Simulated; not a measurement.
In doubt: masses and optical values from hybrid runs of this build are listed as unsure (in some of the runs), which bears on the screening that GW takes from such a start.

Consider BiOBr (P4/nmm).

The database entry behind the starting cell differs from later determinations by our own check (0.1 to 0.3 % short, probably kX units), so it need not match the best structure at ambient conditions.

Symmetry: P4/nmm, No. 129, tetragonal system. Conventional cell: a = 3.916 Å, b = 3.916 Å, c = 8.077 Å, α = 90.00°, β = 90.00°, γ = 90.00°. Nearest to Bi lie 4 O at 2.32 Å and 4 Br at 3.18 Å. Br has 4 Bi at 3.18 Å nearest. O has 4 Bi at 2.32 Å nearest. Farther neighbours and most contacts between anions are not listed.

```
Bi Br O
1.0
     3.91600    0.00000    0.00000
     0.00000    3.91600    0.00000
     0.00000    0.00000    8.07700
Bi Br O
2 2 2
Direct
  0.00000 0.50000 0.15400
  0.50000 0.00000 0.84600
  0.00000 0.50000 0.65300
  0.50000 0.00000 0.34700
  0.00000 0.00000 0.00000
  0.50000 0.50000 0.00000
```

The cell and positions come from the Crystallography Open Database and are kept as given unless a step says otherwise. Spin-orbit coupling is left out unless a run names it. PAW set soft_2, made with PBE.

Gaps computed with an electronic-structure code without a self-energy: HSE06 3.04 eV, r2SCAN 2.55 eV and PBE0 3.71 eV.

Q: What gap should G0W0 on HSE06 give (4×4×2 mesh, 795 empty bands, screening to 200 eV, default PAW files)?

About 3.72 eV: on its mesh the run moves the gap from 3.19 eV by +0.53 eV. Among the scalar-relativistic levels given, PBE0 is nearest (−0.01 eV). Bands and cutoff are finite, so the gap is not at the basis limit. The miss can reach some tenths of an eV and take either sign; the mesh is an error of its own. The 4×4×2 mesh is coarse for this cell (its supercell is 16 Å along the shortest edge). The RPA ε∞ on it, from the HSE06 start, is 4.29 and 5.55; such meshes misread the long-range screening, most where the gap is narrow. Where an edge is built on 6p states of lead, bismuth or thallium, scalar-relativistic gaps usually stand too wide, by a few tenths to over one eV. The many-body steps are scalar-relativistic: spin-orbit coupling is not in them.

Wall times in the study that this comes from, which may hold more runs than are used here (BiBrO, 6 atoms), all on 1 × NVIDIA H100 80GB HBM3 (shared by up to 3 runs) with 3 threads of AMD EPYC 7R13 (Zen 3), shared host:

| run | level | k-mesh | cutoff | empty bands | screening cutoff | frequencies | wall time |
| --- | --- | --- | --- | --- | --- | --- | --- |
| SCF and bands | HSE06 | 4×4×2 | 420 eV | – | – | – | 19 s |
| SCF and bands | r2SCAN | 6×6×4 | 500 eV | – | – | – | 8.3 s |
| G0W0 | HSE06 | 4×4×2 | 420 eV | 795 | 200 eV | contour deformation | 81 s |
| SCF and bands | PBE0 | 4×4×2 | 420 eV | – | – | – | 18 s |

[Paths, hosts, dates, memory and timing lines, banners, echoed tables and standing remarks are left out of the program output.]

[Logs are printed without paths, hosts, clocks, repeated set-up lines and the standing remarks that a program may print on its own settings, such as how far it seeks lower states.]

[Runs of the session that timed out or met a known fault of the program may be left out.]

[Cells called generated may have been cut or substituted from an entry of the Crystallography Open Database or the Materials Project.]

[Hosts, paths, dates, database ids (printed as entryN), source tags and the programs' standing remarks are cut or masked in the printed files.]
